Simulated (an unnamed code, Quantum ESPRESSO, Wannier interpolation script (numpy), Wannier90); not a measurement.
# MnPt3: anomalous Hall and Nernst conductivities from Wannier functions, part 2 of 3

Wanted: a Wannier model of MnPt3 with spin–orbit coupling, checked against the run, and its Hall response.

Quantum ESPRESSO and Wannier90; PBE, plane waves, spinors with spin–orbit coupling; Wannier interpolation.

So far. Step 2 (SCF on spinors): The run ends ferromagnetic, in the typed pattern.

## (7) Check of the interpolation

Level of this step: PBE plane-wave DFT on spinors with spin-orbit coupling, PseudoDojo norm-conserving fully relativistic potentials; Wannier interpolation (Wannier90).

Before any sum the model is held against the path.

Contents of w.win:

```
(the same file with)
geninterp = true
```

On the command line:

```bash
$ OMP_NUM_THREADS=1 postw90.x w > geninterp.out
```

The log of the run:

```text
[excerpt: banners, tables of k-points and intermediate centres left out]
                                    SYSTEM
                                    ------
                              Lattice Vectors (Ang)
                    a_1     3.900000   0.000000   0.000000
                    a_2     0.000000   3.900000   0.000000
                    a_3     0.000000   0.000000   3.900000
                   Unit Cell Volume:      59.31900  (Ang^3)
                        Reciprocal-Space Vectors (Ang^-1)
                    b_1     1.611073   0.000000   0.000000
                    b_2     0.000000   1.611073   0.000000
                    b_3     0.000000   0.000000   1.611073
 *----------------------------------------------------------------------------*
 |   Site       Fractional Coordinate          Cartesian Coordinate (Ang)     |
 +----------------------------------------------------------------------------+
 | mn   1   0.00000   0.00000   0.00000   |    0.00000   0.00000   0.00000    |
 | pt   1   0.00000   0.50000   0.50000   |    0.00000   1.95000   1.95000    |
 | pt   2   0.50000   0.00000   0.50000   |    1.95000   0.00000   1.95000    |
 | pt   3   0.50000   0.50000   0.00000   |    1.95000   1.95000   0.00000    |
 *----------------------------------------------------------------------------*
 *-------------------------------- POSTW90 -----------------------------------*
 |  Number of Wannier Functions               :                72             |
 |  Number of electrons per state             :                 1             |
 |  Scissor shift applied to conduction bands :             0.000             |
 |  Number of valence bands                   :       not defined             |
 |  Fermi energy (eV)                         :             0.000             |
[... cut ...]
 |  Global interpolation k-points defined     :                 F             |
 *----------------------------------------------------------------------------*
 *----------------------------------------------------------------------------*
 *------------------------Generic Band Interpolation--------------------------*
 |  Compute Properties at given k-points      :                 T             |
 |  Calculate band gradients                  :                 F             |
 |  Write data into a single file             :                 T             |
 *----------------------------------------------------------------------------*
 *---------------------------------- K-MESH ----------------------------------*
 +----------------------------------------------------------------------------+
 |                    Distance to Nearest-Neighbour Shells                    |
 |                    ------------------------------------                    |
 |          Shell             Distance (Ang^-1)          Multiplicity         |
 |          -----             -----------------          ------------         |
 +----------------------------------------------------------------------------+
 | The b-vectors are chosen automatically                                     |
 | The following shells are used:                       1                     |
 +----------------------------------------------------------------------------+
 |                        Shell   # Nearest-Neighbours                        |
 |                        -----   --------------------                        |
 |                          1               6                                 |
 +----------------------------------------------------------------------------+
 | Completeness relation is fully satisfied [Eq. (B1), PRB 56, 12847 (1997)]  |
 +----------------------------------------------------------------------------+
 |                  b_k Vectors (Ang^-1) and Weights (Ang^2)                  |
 |                  ----------------------------------------                  |
 |            No.         b_k(x)      b_k(y)      b_k(z)        w_b           |
 |            ---        --------------------------------     --------        |
 +----------------------------------------------------------------------------+
 |                           b_k Directions (Ang^-1)                          |
 |                           -----------------------                          |
 |            No.           x           y           z                         |
 |            ---        --------------------------------                     |
 +----------------------------------------------------------------------------+
 Reading restart information from file w.chk :
 written on   at 20:17:00 ... done
 *---------------------------------------------------------------------------*
 |                      Generic Band Interpolation routines                  |
 *---------------------------------------------------------------------------*
 |                                All done.                                  |
 *---------------------------------------------------------------------------*
 *===========================================================================*
 *===========================================================================*
 All done: postw90 exiting
```

Wannier model against the run's bands. The electronic bands at the labelled points (eV, zero at the Fermi level; # counts the bands kept):

```csv
point,#32,#33,#34,#35,#36,#37,#38,#39
Γ,0.72,0.79,0.89,0.94,1.29,1.33,1.38,1.44
halfway,-0.56,-0.39,-0.23,-0.17,0.56,0.67,1.46,1.53
X,-1.29,-0.66,-0.59,-0.31,0.54,0.65,0.92,0.95
halfway,-1.10,-0.81,-0.62,-0.51,-0.22,-0.16,1.23,1.41
M,-1.54,-1.45,-1.41,-1.19,0.60,1.26,1.27,1.49
halfway,-0.77,-0.62,-0.40,-0.26,-0.16,1.43,1.53,1.54
Γ,0.72,0.79,0.89,0.94,1.29,1.33,1.38,1.44
halfway,-0.52,-0.42,-0.32,0.20,0.34,1.36,1.37,1.72
R,-0.51,-0.44,-0.19,-0.16,-0.12,-0.04,0.29,0.34
halfway,-0.71,-0.58,-0.49,-0.42,-0.13,-0.02,1.21,1.54
X,-1.29,-0.66,-0.59,-0.31,0.54,0.65,0.92,0.95
```

The same for DFT:

```
point    #32    #33    #34    #35    #36    #37   #38   #39
    Γ   0.72   0.79   0.89   0.94   1.29   1.33  1.38  1.44
    X  -1.29  -0.66  -0.59  -0.31   0.54   0.65  0.92  0.95
    M  -1.54  -1.45  -1.41  -1.19   0.60   1.26  1.27  1.49
    Γ   0.72   0.79   0.89   0.94   1.29   1.33  1.38  1.44
    R  -0.51  -0.44  -0.19  -0.16  -0.12  -0.04  0.29  0.34
    X  -1.29  -0.66  -0.59  -0.31   0.54   0.65  0.92  0.95
```

Numbers from this step:

```yaml
miss_along_the_path_near_the_fermi_energy_r_m_s: 0.0041 eV
miss_along_the_path_near_the_fermi_energy_largest: 0.0237 eV
```

## (8) Hall conductivity by postw90

postw90 sums the same curvature point by point at zero temperature, here on a coarse mesh as a check of size and sign.

Contents of w.win:

```
(the same file with)
berry = true
berry_task = ahc
berry_kmesh = 16 16 16
berry_curv_adpt_kmesh = 3
berry_curv_adpt_kmesh_thresh = 100
fermi_energy_min = 20.7131
fermi_energy_max = 22.7131
fermi_energy_step = 0.1
```

On the command line:

```bash
$ OMP_NUM_THREADS=1 mpirun -n 8 postw90.x w > ahc.out
```

The log of the run:

```text
[excerpt: banners, tables of k-points and intermediate centres left out]
                                    SYSTEM
                                    ------
                              Lattice Vectors (Ang)
                    a_1     3.900000   0.000000   0.000000
                    a_2     0.000000   3.900000   0.000000
                    a_3     0.000000   0.000000   3.900000
                   Unit Cell Volume:      59.31900  (Ang^3)
                        Reciprocal-Space Vectors (Ang^-1)
                    b_1     1.611073   0.000000   0.000000
                    b_2     0.000000   1.611073   0.000000
                    b_3     0.000000   0.000000   1.611073
 *----------------------------------------------------------------------------*
 |   Site       Fractional Coordinate          Cartesian Coordinate (Ang)     |
 +----------------------------------------------------------------------------+
 | mn   1   0.00000   0.00000   0.00000   |    0.00000   0.00000   0.00000    |
 | pt   1   0.00000   0.50000   0.50000   |    0.00000   1.95000   1.95000    |
 | pt   2   0.50000   0.00000   0.50000   |    1.95000   0.00000   1.95000    |
 | pt   3   0.50000   0.50000   0.00000   |    1.95000   1.95000   0.00000    |
 *----------------------------------------------------------------------------*
 *-------------------------------- POSTW90 -----------------------------------*
 |  Number of Wannier Functions               :                72             |
 |  Number of electrons per state             :                 1             |
 |  Scissor shift applied to conduction bands :             0.000             |
 |  Number of valence bands                   :       not defined             |
 |  Fermi energy     :      21 steps from   20.713 to   22.713 eV             |
[... cut ...]
 ==========  -892.8538  -892.8538     0.0000
 Fermi energy (ev):   21.7131
  Points triggering refinement:   70( 1.71%)
 AHC (S/cm)       x          y          z
 ==========  -905.6959  -905.6959     0.0000
 Fermi energy (ev):   21.8131
  Points triggering refinement:   60( 1.46%)
 AHC (S/cm)       x          y          z
 ==========  -366.7841  -366.7841    -0.0000
 Fermi energy (ev):   21.9131
  Points triggering refinement:   12( 0.29%)
 AHC (S/cm)       x          y          z
 ==========  -440.9561  -440.9561    -0.0000
 Fermi energy (ev):   22.0131
  Points triggering refinement:    4( 0.10%)
 AHC (S/cm)       x          y          z
 ==========  -494.0503  -494.0503     0.0000
 Fermi energy (ev):   22.1131
  Points triggering refinement:    4( 0.10%)
 AHC (S/cm)       x          y          z
 ==========  -514.5976  -514.5976    -0.0000
 Fermi energy (ev):   22.2131
  Points triggering refinement:   30( 0.73%)
 AHC (S/cm)       x          y          z
 ==========  -325.9268  -325.9268    -0.0000
 Fermi energy (ev):   22.3131
  Points triggering refinement:   26( 0.63%)
 AHC (S/cm)       x          y          z
 ==========  -208.5112  -208.5112    -0.0000
 Fermi energy (ev):   22.4131
  Points triggering refinement:    2( 0.05%)
 AHC (S/cm)       x          y          z
 ==========  -277.0873  -277.0873    -0.0000
 Fermi energy (ev):   22.5131
  Points triggering refinement:    5( 0.12%)
 AHC (S/cm)       x          y          z
 ==========  -250.4537  -250.4537    -0.0000
 Fermi energy (ev):   22.6131
  Points triggering refinement:    5( 0.12%)
 AHC (S/cm)       x          y          z
 ==========  -301.0212  -301.0212    -0.0000
 Fermi energy (ev):   22.7131
  Points triggering refinement:   16( 0.39%)
 AHC (S/cm)       x          y          z
 ==========  -271.8295  -271.8295     0.0000
 *===========================================================================*
 *===========================================================================*
 All done: postw90 exiting
```

T = 0 K, mesh [16, 16, 16]. Table of anomalous Hall conductivity by shift of the Fermi energy, zero at the Fermi energy typed for the model:

```
shift of the Fermi energy (eV)  yz = zx (S/cm)  xy (S/cm)
                        -1.000            -484      -17.2
                        -0.900            -413          0
                        -0.800           -1026          0
                        -0.700            -905          0
                        -0.600            -623          0
                        -0.500           -1198          0
                        -0.400           -1188          0
                        -0.300           -1564          0
                        -0.200           -1002          0
                        -0.100            -893          0
                         0.000            -906          0
                         0.100            -367          0
                         0.200            -441          0
                         0.300            -494          0
                         0.400            -515          0
                         0.500            -326          0
                         0.600            -208          0
                         0.700            -277          0
                         0.800            -250          0
                         0.900            -301          0
                         1.000            -272          0
```

The scan is centred on the Fermi energy typed for the model. At zero temperature and on this coarse mesh it is a rough check: at zero shift it gives (-906, -906, 0) S/cm, and the dense sum at 300 K, made further on, gives (-779, -779, 0) at a Fermi energy moved by -34 meV.

[end of part 2 of 3]

[Logs and program files are shortened in this print: banners, set-up blocks, solver, clock and traceback lines can be left out without a mark of their own.]

[Logs are printed without paths, hosts, clocks, repeated set-up lines and the standing remarks that a program may print on its own settings, such as how far it seeks lower states.]

[Hosts, paths, dates, database ids (printed as entryN), source tags and the programs' standing remarks are cut or masked in the printed files.]

[Where a cell is said to come from a database of computed structures, the database is the Materials Project.]

[Lattice constants of own cells that a recipe calls measured were typed without a cited source.]

[This study's Quantum ESPRESSO runs used version 7.5.]
